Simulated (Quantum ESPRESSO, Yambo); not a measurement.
# BaTiO3 (P4mm): the gap under hydrostatic strain, part 2 of 2

Aim: the gap of BaTiO3 (P4mm) under hydrostatic strain, by PBE and G0W0.

Quantum ESPRESSO 7.5 and Yambo 5.3.0; PBE and many-body steps on it, plane waves. Known limits of the many-body steps: not at the basis limit; no spin-orbit coupling; coarse k mesh.

So far. Step 6 (G0W0, strain -1 %): The gap on the mesh goes from 1.91 eV to 3.42 eV, a correction of +1.51 eV.

## Step 7: G0W0, strain +1 %

Level of this step: G0W0 on PBE, plane waves, norm-conserving pseudopotentials (Yambo).

The cell differs from the one that the last finished run ended in (a 3.951 → 4.030 Å, b 3.951 → 4.030 Å, c 3.983 → 4.063 Å).

Contents of gw3.in:

```
HF_and_locXC
gw0
dyson
ppa
em1d
rim_cut
RandQpts= 1000000
RandGvec= 1 RL
EXXRLvcs= 76 Ry
VXCRLvcs= 304 Ry
Chimod= "HARTREE"
% BndsRnXp
 1 | 165 |
%
NGsBlkXp= 357 RL
% LongDrXp
 1 | 1 | 1 |
%
% GbndRnge
 1 | 165 |
%
DysSolver= "n"
ExtendOut
PPAPntXp= 27.21138 eV
% QPkrange
 18 | 18 | 19 | 22 |
 1 | 1 | 19 | 22 |
%
```

Started as:

```bash
OMP_NUM_THREADS=1 mpirun -n 4 yambo -F gw3.in -J gw3 -C gw3 > gw3.log
```

What it wrote:

```text
 Yambo, version 5.3.0

 [02] CORE Variables Setup
 =========================

  [... cell, symmetries and grids as in the set-up ...]

  [02.05] Energies & Occupations
  ==============================

  [X] === General ===
  [X] Electronic Temperature                        :  0.000000  0.000000 [eV K]
  [X] Bosonic    Temperature                        :  0.000000  0.000000 [eV K]
  [X] Finite Temperature mode                       : no
  [X] El. density                                   :  0.60603E+24 [cm-3]
[...]
QP @ state[ 1 ] b range                          :  19  22
   QP @ state[ 2 ] K range                          :  18  18
   QP @ state[ 2 ] b range                          :  19  22
   GF energies kind                                 : Perdew, Burke & Ernzerhof(X)+Perdew, Burke & Ernzerhof(C)
   GF WF`s kind                                     : Perdew, Burke & Ernzerhof(X)+Perdew, Burke & Ernzerhof(C)
   Xs energies kind                                 : Perdew, Burke & Ernzerhof(X)+Perdew, Burke & Ernzerhof(C)
   Xs WF`s kind                                     : Perdew, Burke & Ernzerhof(X)+Perdew, Burke & Ernzerhof(C)

 [11] Game Over & Game summary
```

This step gave:

| Item | Value |
| --- | --- |
| G0W0 gap on the points computed | 3.236 eV |
| starting gap on the mesh | 1.788 eV |
| k of the valence top | -0.5, -0.5, -0.5 |
| k of the conduction bottom | 0, 0, 0 |
| least direct G0W0 gap on the computed points | 3.644 eV |

The gap on the mesh goes from 1.79 eV to 3.24 eV, a correction of +1.45 eV.

Again on this cell's own states.

## Step 8: G0W0, strain -2 %

The cell differs from the one that the last finished run ended in (a 4.030 → 3.911 Å, b 4.030 → 3.911 Å, c 4.063 → 3.943 Å).

gw4.in is the same as gw3.in of step 7.

Started as:

```bash
OMP_NUM_THREADS=1 mpirun -n 4 yambo -F gw4.in -J gw4 -C gw4 > gw4.log
```

What it wrote:

```text
 Yambo, version 5.3.0

 [02] CORE Variables Setup
 =========================

  [... cell, symmetries and grids as in the set-up ...]

  [02.05] Energies & Occupations
  ==============================

  [X] === General ===
  [X] Electronic Temperature                        :  0.000000  0.000000 [eV K]
  [X] Bosonic    Temperature                        :  0.000000  0.000000 [eV K]
  [X] Finite Temperature mode                       : no
  [X] El. density                                   :  0.66340E+24 [cm-3]
[...]
QP @ state[ 1 ] b range                          :  19  22
   QP @ state[ 2 ] K range                          :  18  18
   QP @ state[ 2 ] b range                          :  19  22
   GF energies kind                                 : Perdew, Burke & Ernzerhof(X)+Perdew, Burke & Ernzerhof(C)
   GF WF`s kind                                     : Perdew, Burke & Ernzerhof(X)+Perdew, Burke & Ernzerhof(C)
   Xs energies kind                                 : Perdew, Burke & Ernzerhof(X)+Perdew, Burke & Ernzerhof(C)
   Xs WF`s kind                                     : Perdew, Burke & Ernzerhof(X)+Perdew, Burke & Ernzerhof(C)

 [11] Game Over & Game summary
```

Numbers from this step:

- G0W0 gap on the points computed: 3.513 eV
- starting gap on the mesh: 1.978 eV
- k of the valence top: -0.5, -0.5, -0.5
- k of the conduction bottom: 0, 0, 0
- least direct G0W0 gap on the computed points: 3.854 eV

The gap on the mesh goes from 1.98 eV to 3.51 eV, a correction of +1.54 eV.

Again on this cell's own states.

## Step 9: G0W0, strain +2 %

The cell differs from the one that the last finished run ended in (a 3.911 → 4.070 Å, b 3.911 → 4.070 Å, c 3.943 → 4.103 Å).

gw5.in is the same as gw4.in of step 8.

Started as:

```bash
OMP_NUM_THREADS=1 mpirun -n 4 yambo -F gw5.in -J gw5 -C gw5 > gw5.log
```

What it wrote:

```text
 Yambo, version 5.3.0

 [02] CORE Variables Setup
 =========================

  [... cell, symmetries and grids as in the set-up ...]

  [02.05] Energies & Occupations
  ==============================

  [X] === General ===
  [X] Electronic Temperature                        :  0.000000  0.000000 [eV K]
  [X] Bosonic    Temperature                        :  0.000000  0.000000 [eV K]
  [X] Finite Temperature mode                       : no
  [X] El. density                                   :  0.58838E+24 [cm-3]
[...]
QP @ state[ 1 ] b range                          :  19  22
   QP @ state[ 2 ] K range                          :  18  18
   QP @ state[ 2 ] b range                          :  19  22
   GF energies kind                                 : Perdew, Burke & Ernzerhof(X)+Perdew, Burke & Ernzerhof(C)
   GF WF`s kind                                     : Perdew, Burke & Ernzerhof(X)+Perdew, Burke & Ernzerhof(C)
   Xs energies kind                                 : Perdew, Burke & Ernzerhof(X)+Perdew, Burke & Ernzerhof(C)
   Xs WF`s kind                                     : Perdew, Burke & Ernzerhof(X)+Perdew, Burke & Ernzerhof(C)

 [11] Game Over & Game summary
```

This step gave:

| Property | Result |
| --- | --- |
| G0W0 gap on the points computed | 3.139 eV |
| starting gap on the mesh | 1.724 eV |
| k of the valence top | -0.5, -0.5, -0.5 |
| k of the conduction bottom | 0, 0, 0 |
| least direct G0W0 gap on the computed points | 3.564 eV |

The gap on the mesh goes from 1.72 eV to 3.14 eV, a correction of +1.42 eV.

Again on this cell's own states.

## Step 10: The series

One mesh (4×4×4), Godby-Needs plasmon pole, 165 bands in every cell; hydrostatic strain per length. Fractional positions are the same in all cells, though this structure has free coordinates, so these are clamped-ion slopes.

```csv
strain (%),PBE gap (eV),G0W0 gap (eV),least direct G0W0 gap (eV),G0W0 edges
-2,1.978,3.513,3.854,"(-0.500, -0.500, -0.500) to Γ"
-1,1.915,3.424,3.790,"(-0.500, -0.500, -0.500) to Γ"
+0,1.851,3.332,3.721,"(-0.500, -0.500, -0.500) to Γ"
+1,1.788,3.236,3.644,"(-0.500, -0.500, -0.500) to Γ"
+2,1.724,3.139,3.564,"(-0.500, -0.500, -0.500) to Γ"
```

## Step 11: Summary of results

| Item | Value |
| --- | --- |
| slope under compression | −64 (PBE) and −91 (G0W0) meV per % |
| slope under tension | −64 (PBE) and −96 (G0W0) meV per % |
| ions | clamped: fractional positions held |
| GW settings, unstrained cell | 4×4×4 mesh, 165 bands |
| known limits | not at the basis limit; no spin-orbit coupling; coarse k mesh |

In words: On the side of compression the slopes of gap against strain are −64 (PBE) and −91 (G0W0) meV per %. On the side of tension the slopes of gap against strain are −64 (PBE) and −96 (G0W0) meV per %. One line through all points gives volume deformation potentials of -2.12 eV (PBE) and -3.12 eV (G0W0). Gaps are read on the mesh, so a valley between its points is missed. Bands and cutoff are finite, so the gap is not at the basis limit. The miss can reach some tenths of an eV and take either sign; the mesh is an error of its own. In the G0W0 run levels were corrected at 2 k points alone, so a gap called «on the mesh» is the least over those, and an edge elsewhere would be missed. The 4×4×4 mesh is coarse for this cell, which bears on the long-range parts of exchange and screening. The many-body steps are scalar-relativistic: spin-orbit coupling is not in them.

[Paths, hosts, dates, memory and timing lines, banners, echoed tables and standing remarks are left out of the program output.]

[Logs are printed without paths, hosts, clocks, repeated set-up lines and the standing remarks that a program may print on its own settings, such as how far it seeks lower states.]

[Runs of the session that timed out or met a known fault of the program may be left out.]

[Hosts, paths, dates, database ids (printed as entryN), source tags and the programs' standing remarks are cut or masked in the printed files.]
